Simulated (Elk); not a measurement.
# Magnetic state of Fe3Ge from several starts

Aim: find out whether Fe3Ge carries moments, and which collinear order costs least.

Calculated with Elk 11.2.3 (patched build); PBE; all-electron APW+lo, Dirac cores, scalar-relativistic bands.

## Step 1: Starting point

It takes space group P6_3/mmc (No. 194, hexagonal). Conventional cell: a = 5.169 Å, b = 5.169 Å, c = 4.222 Å, α = 90.00°, β = 90.00°, γ = 120.00°. Fe has 8 Fe at 2.50 to 2.67 Å and 4 Ge at 2.58 to 2.61 Å nearest. Nearest to Ge lie 12 Fe at 2.58 to 2.61 Å. Farther neighbours are not listed.

## Step 2: Order 1, typed as ferro ++++++

Parallel moments need no larger cell; this start tests for a ferromagnetic state only.

The last three numbers of an atom's line are a seed field in its sphere. It points against the wanted moment and shrinks by the factor reducebf each loop.

Input file elk.in:

```
tasks
  0
  33
  73

xctype
  20

rgkmax
  7.0

nempty
  8

swidth
  0.001837

reducebf
  0.5

epsengy
  1e-05

maxscl
  100

lmaxi
  3

spinpol
  .true.

sppath
  './'

avec
  9.76799433819 0.00000000000 0.00000000000
  -4.88399716910 8.45933124097 0.00000000000
  0.00000000000 0.00000000000 7.97842369817

atoms
  2
  'Fe.in'
  6
  0.8390000000 0.6780000000 0.2500000000   0.000000 0.000000 -0.140000
  0.1610000000 0.8390000000 0.7500000000   0.000000 0.000000 -0.140000
  0.3220000000 0.1610000000 0.2500000000   0.000000 0.000000 -0.140000
  0.1610000000 0.3220000000 0.7500000000   0.000000 0.000000 -0.140000
  0.8390000000 0.1610000000 0.2500000000   0.000000 0.000000 -0.140000
  0.6780000000 0.8390000000 0.7500000000   0.000000 0.000000 -0.140000
  'Ge.in'
  2
  0.3333333333 0.6666666667 0.2500000000   0.000000 0.000000 0.000000
  0.6666666667 0.3333333333 0.7500000000   0.000000 0.000000 0.000000

ngridk
  8 8 8

plot3d
  0 0 0
  1 0 0
  0 1 0
  0 0 1
  26 26 22
```

Run with:

```
$ OMP_NUM_THREADS=16 elk
```

Numbers of over 12 decimals in the logs are rounded to 6 here.

The program printed:

```text
Warning(init1): few empty states an atom for a second variation :    8.000000000
 they are its basis, with spin, DFT+U, afieldc (12 by default), in Hartree-Fock and RDMFT; 30 and more for pressures
Warning(gndstate): core states of species 2 leak from the muffin-tin :   0.3407500231E-03

--- INFO.OUT ---
┌─────────────────────────┐
│ Elk code version 11.2.3 │
└─────────────────────────┘

All units are atomic (Hartree, Bohr, etc.)

┌─────────────────────────────────────────────────┐
│ Ground-state run starting from atomic densities │
└─────────────────────────────────────────────────┘

Lattice vectors :
   9.767994338       0.000000000       0.000000000
  -4.883997169       8.459331241       0.000000000
   0.000000000       0.000000000       7.978423698

Reciprocal lattice vectors :
  0.6432421119      0.3713760065      -0.000000000
   0.000000000      0.7427520129       0.000000000
   0.000000000      -0.000000000      0.7875221403

Unit cell volume      :    659.2627324
Brillouin zone volume :   0.3762539595

Muffin-tin inner radius fraction :   0.1000000000E-01

Nuclei treated as point charges

Species : 1 (Fe)
 parameters loaded from : Fe.in
 name : iron
 nuclear charge    :   -26.00000000
 electronic charge :    26.00000000
 atomic mass :    101799.2075
 muffin-tin radius :    2.333970633
 number of radial points in muffin-tin :    993
 inner part over the whole radius :   0.9978115931E-02
 number on inner part of muffin-tin    :    700
 approximate nuclear radius :   0.7160107270E-04
 number of mesh points to nuclear radius :    332
 atomic positions (lattice), magnetic fields (Cartesian) :
  1 :  -0.16100000  0.17800000  0.25000000    0.00000000  0.00000000 -0.14000000
  2 :   0.16100000  0.33900000 -0.25000000    0.00000000  0.00000000 -0.14000000
  3 :   0.32200000 -0.33900000  0.25000000    0.00000000  0.00000000 -0.14000000
  4 :   0.16100000 -0.17800000 -0.25000000    0.00000000  0.00000000 -0.14000000
  5 :  -0.16100000 -0.33900000  0.25000000    0.00000000  0.00000000 -0.14000000
  6 :  -0.32200000  0.33900000 -0.25000000    0.00000000  0.00000000 -0.14000000

Species : 2 (Ge)
 parameters loaded from : Ge.in
 name : germanium
 nuclear charge    :   -32.00000000
 electronic charge :    32.00000000
 atomic mass :    132414.6196
 muffin-tin radius :    2.400000000
 number of radial points in muffin-tin :    993
 inner part over the whole radius :   0.9906635991E-02
 number on inner part of muffin-tin    :    702
 approximate nuclear radius :   0.7637961215E-04
 number of mesh points to nuclear radius :    340
 atomic positions (lattice), magnetic fields (Cartesian) :
  1 :   0.33333333  0.16666667  0.25000000    0.00000000  0.00000000  0.00000000
  2 :  -0.33333333 -0.16666667 -0.25000000    0.00000000  0.00000000  0.00000000

Total number of atoms per unit cell :    8
Total muffin-tin volume :    435.3522532
 ratio of muffin-tin to unit cell volume :   0.6603622983

Spin treatment :
 spin-polarised
 global magnetic field (Cartesian) :    0.000000000       0.000000000       0.000000000
 collinear magnetisation in z-direction

Number of Bravais lattice symmetries :   24
Number of crystal symmetries         :   24
Crystal has inversion symmetry
Real symmetric eigensolver will be used

k-point grid :      8     8     8
k-point offset :    0.000000000       0.000000000       0.000000000
k-point set is reduced with full crystal symmetry group
Total number of k-points :       50

Muffin-tin radius times maximum |G+k| :    7.000000000
 using average radius
Maximum |G+k| for APW functions       :    2.978117675
Maximum (1/2)|G+k|²                   :    4.434592442
Maximum |G| for potential and density :    12.00000000
Constant for pseudocharge density :    7
 order of it for each species :   14  14
 order of it for pair densities of each species (exact exchange by exxq0 0: 14) :    9  10
Radial integration step length :    1

G-vector grid sizes :     40    40    32
Number of G-vectors :    19285

Maximum angular momentum used for
 APW functions            :    8
 outer part of muffin-tin :    6
 inner part of muffin-tin :    3

Total nuclear charge    :   -220.0000000
Total core charge       :    96.00000000
Total valence charge    :    124.0000000
Total excess charge     :    0.000000000
Total electronic charge :    220.0000000

Effective Wigner radius, rₛ :   0.8943669566

Number of empty states         :     64
Total number of valence states :    254
Total number of core states    :     96

Third-order local-orbitals added for an l without core states : T
Total number of local-orbitals :    178

Exchange-correlation functional :     20     0     0
 Perdew-Burke-Ernzerhof, Phys. Rev. Lett. 77, 3865 (1996)
 gradient requirement :    1
 generalised gradient approximation (GGA)

Smearing type :    3
 Fermi-Dirac
Smearing width :   0.1837000000E-02
Effective electronic temperature (K) :    580.0787206

Mixing type :    3
 Broyden mixing, J. Phys. A: Math. Gen. 17, L317 (1984)

Kohn-Sham potential initialised from atomic data

┌──────────────────────────────┐
│ Self-consistent loop started │
└──────────────────────────────┘

┌─────────────────┐
│ Loop number : 1 │
└─────────────────┘

Energies :
 Fermi                       :     0.222137
 sum of occupied eigenvalues :     -6845.0464707320
 electron kinetic            :      12021.730230167
 core electron kinetic       :      10871.058549217
 Coulomb                     :     -23362.713392779
 Coulomb potential           :     -18208.087714642
 nuclear-nuclear             :     -2016.3413470127
 electron-nuclear            :     -24558.494838885
 Hartree                     :      3212.1227931187
 Madelung                    :     -14258.669535458
 xc potential                :     -657.96560258558
 xc effective B-field        :    -0.663860
 external B-field            :      0.000000
 exchange                    :     -484.74807890180
 correlation                 :     -10.439211255192
 electron entropic           :    -0.17851437554065E-02
 total energy                :     -11836.172237912
 (external B-field energy excluded from total)

Density of states at Fermi energy :    166.1729218
 (states/Hartree/unit cell)

Estimated indirect band gap :   0.6508003522E-03
 from k-point 14 to k-point 17
Estimated direct band gap   :   0.1586009329E-02
 at k-point 20

Charges :
 core                        :    96.00000000
 valence                     :    124.0000000
 interstitial                :    8.567433491
 muffin-tins (core leakage)
  species : 1 (Fe)
   atom 1                    :    25.08711156     ( -0.2242023882E-06)
   atom 2                    :    25.08711156     ( -0.2242023882E-06)
[...]
external B-field            :      0.000000
 exchange                    :     -484.74618377897
 correlation                 :     -10.439183803817
 electron entropic           :    -0.17875981502499E-02
 total energy                :     -11843.799570612
 (external B-field energy excluded from total)

Density of states at Fermi energy :    166.4179647
 (states/Hartree/unit cell)

Estimated indirect band gap :   0.1191984901E-03
 from k-point 9 to k-point 5
Estimated direct band gap   :   0.1584145409E-02
 at k-point 20

Charges :
 core                        :    96.00000000
 valence                     :    124.0000000
 interstitial                :    8.569992851
 muffin-tins (core leakage)
  species : 1 (Fe)
   atom 1                    :    25.08434268     ( -0.2242024166E-06)
   atom 2                    :    25.08434268     ( -0.2242024166E-06)
   atom 3                    :    25.08434268     ( -0.2242024166E-06)
   atom 4                    :    25.08434268     ( -0.2242024166E-06)
   atom 5                    :    25.08434268     ( -0.2242024166E-06)
   atom 6                    :    25.08434268     ( -0.2242024166E-06)
  species : 2 (Ge)
   atom 1                    :    30.46197553     (  0.3642993980E-03)
   atom 2                    :    30.46197553     (  0.3642993980E-03)
 total in muffin-tins        :    211.4300071
 total calculated charge     :    219.9970764
 total charge                :    220.0000000
 error                       :   0.2923609143E-02

Moments :
 interstitial                :  -0.7772839209E-01
 muffin-tins
  species : 1 (Fe)
   atom 1                    :    2.334200940
   atom 2                    :    2.334200940
   atom 3                    :    2.334200940
   atom 4                    :    2.334200940
   atom 5                    :    2.334200940
   atom 6                    :    2.334200940
  species : 2 (Ge)
   atom 1                    :  -0.1116347984
   atom 2                    :  -0.1116347984
 total in muffin-tins        :    13.78193604
 total moment                :    13.70420765

RMS change in Kohn-Sham potential (target) :    5.892118897     (  0.1000000000E-05)
Absolute change in total energy (target)   :    7.627332700     (  0.1000000000E-04)

[... loops 3 to 17 left out ...]

┌──────────────────┐
│ Loop number : 18 │
└──────────────────┘

Energies :
 Fermi                       :     0.347396
 sum of occupied eigenvalues :     -6823.0515822969
 electron kinetic            :      12027.144805330
 core electron kinetic       :      10871.068248082
 Coulomb                     :     -23366.744320776
 Coulomb potential           :     -18206.685173039
 nuclear-nuclear             :     -2016.3413470127
 electron-nuclear            :     -24567.743493259
 Hartree                     :      3217.3405194958
 Madelung                    :     -14263.401734256
 xc potential                :     -642.90218504996
 xc effective B-field        :    -0.609029
 external B-field            :      0.000000
 exchange                    :     -484.97315778181
 correlation                 :     -10.438386335975
 electron entropic           :    -0.12688717631947E-02
 total energy                :     -11835.012328436
 (external B-field energy excluded from total)

Density of states at Fermi energy :    106.2665383
 (states/Hartree/unit cell)

Estimated indirect band gap :   0.3596699065E-03
 from k-point 24 to k-point 33
Estimated direct band gap   :   0.5165029922E-02
 at k-point 33

Charges :
 core                        :    96.00000000
 valence                     :    124.0000000
 interstitial                :    8.474891793
 muffin-tins (core leakage)
  species : 1 (Fe)
   atom 1                    :    25.00965251     ( -0.2242026831E-06)
   atom 2                    :    25.00965251     ( -0.2242026831E-06)
   atom 3                    :    25.00965251     ( -0.2242026831E-06)
   atom 4                    :    25.00965251     ( -0.2242026831E-06)
   atom 5                    :    25.00965251     ( -0.2242026831E-06)
   atom 6                    :    25.00965251     ( -0.2242026831E-06)
  species : 2 (Ge)
   atom 1                    :    30.73359657     (  0.3407500156E-03)
   atom 2                    :    30.73359657     (  0.3407500156E-03)
 total in muffin-tins        :    211.5251082
 total calculated charge     :    219.9971210
 total charge                :    220.0000000
 error                       :   0.2879032094E-02

Moments :
 interstitial                :  -0.8025249981E-01
 muffin-tins
  species : 1 (Fe)
   atom 1                    :    2.208295516
   atom 2                    :    2.208295516
   atom 3                    :    2.208295516
   atom 4                    :    2.208295516
   atom 5                    :    2.208295516
   atom 6                    :    2.208295516
  species : 2 (Ge)
   atom 1                    :  -0.1387859044
   atom 2                    :  -0.1387859044
 total in muffin-tins        :    12.97220129
 total moment                :    12.89194879

RMS change in Kohn-Sham potential (target) :   0.5143290915E-07 (  0.1000000000E-05)
Absolute change in total energy (target)   :   0.7143389666E-05 (  0.1000000000E-04)

Convergence targets achieved

┌──────────────────┐
│ Loop number : 19 │
└──────────────────┘

Energies :
 Fermi                       :     0.347396
 sum of occupied eigenvalues :     -6823.0515816730
 electron kinetic            :      12027.144805819
 core electron kinetic       :      10871.068250141
 Coulomb                     :     -23366.744320133
 Coulomb potential           :     -18206.685174023
 nuclear-nuclear             :     -2016.3413470127
 electron-nuclear            :     -24567.743491031
 Hartree                     :      3217.3405179100
 Madelung                    :     -14263.401733122
 xc potential                :     -642.90218350491
 xc effective B-field        :    -0.609030
 external B-field            :      0.000000
 exchange                    :     -484.97315795301
 correlation                 :     -10.438386308072
 electron entropic           :    -0.12688733520914E-02
 total energy                :     -11835.012327449
 (external B-field energy excluded from total)

Density of states at Fermi energy :    106.2667205
 (states/Hartree/unit cell)

Estimated indirect band gap :   0.3594763239E-03
 from k-point 24 to k-point 33
Estimated direct band gap   :   0.5165024888E-02
 at k-point 33

Charges :
 core                        :    96.00000000
 valence                     :    124.0000000
 interstitial                :    8.474891897
 muffin-tins (core leakage)
  species : 1 (Fe)
   atom 1                    :    25.00965248     ( -0.2242024646E-06)
   atom 2                    :    25.00965248     ( -0.2242024646E-06)
   atom 3                    :    25.00965248     ( -0.2242024646E-06)
   atom 4                    :    25.00965248     ( -0.2242024646E-06)
   atom 5                    :    25.00965248     ( -0.2242024646E-06)
   atom 6                    :    25.00965248     ( -0.2242024646E-06)
  species : 2 (Ge)
   atom 1                    :    30.73359660     (  0.3407500231E-03)
   atom 2                    :    30.73359660     (  0.3407500231E-03)
 total in muffin-tins        :    211.5251081
 total calculated charge     :    219.9971210
 total charge                :    220.0000000
 error                       :   0.2879031706E-02

Moments :
 interstitial                :  -0.8025091927E-01
 muffin-tins
  species : 1 (Fe)
   atom 1                    :    2.208296705
   atom 2                    :    2.208296705
   atom 3                    :    2.208296705
   atom 4                    :    2.208296705
   atom 5                    :    2.208296705
   atom 6                    :    2.208296705
  species : 2 (Ge)
   atom 1                    :  -0.1387856120
   atom 2                    :  -0.1387856120
 total in muffin-tins        :    12.97220900
 total moment                :    12.89195808

┌──────────────────────────────┐
│ Self-consistent loop stopped │
└──────────────────────────────┘

Warning : core states of species 2 leak from the muffin-tin :   0.3407500231E-03

Wrote STATE.OUT
```

The job ended after 5.3 min (16 threads of Arm Neoverse V1, shared host; peak memory 2.4 GiB).

Spin moment in the muffin-tin sphere by atom:

| atom | spin moment in the muffin-tin sphere (μB) |
| --- | --- |
| Fe1 | 2.21 |
| Fe2 | 2.21 |
| Fe3 | 2.21 |
| Fe4 | 2.21 |
| Fe5 | 2.21 |
| Fe6 | 2.21 |
| Ge7 | -0.14 |
| Ge8 | -0.14 |

This step gave:

- density of states at the Fermi level: 3.905 states/eV/cell
- moment between the spheres: -0.08025 μB
- magnetization: 12.89 μB
- final state: ferromagnetic

After 19 cycles the largest moment stands at 2.21 μB.

[end of part 1 of 2]

[Logs and program files are shortened in this print: banners, set-up blocks, solver, clock and traceback lines can be left out without a mark of their own.]

[Logs are printed without paths, hosts, clocks, repeated set-up lines and the standing remarks that a program may print on its own settings, such as how far it seeks lower states.]

[Hosts, paths, dates, database ids (printed as entryN), source tags and the programs' standing remarks are cut or masked in the printed files.]

[Where a cell is said to come from a database of computed structures, the database is the Materials Project.]
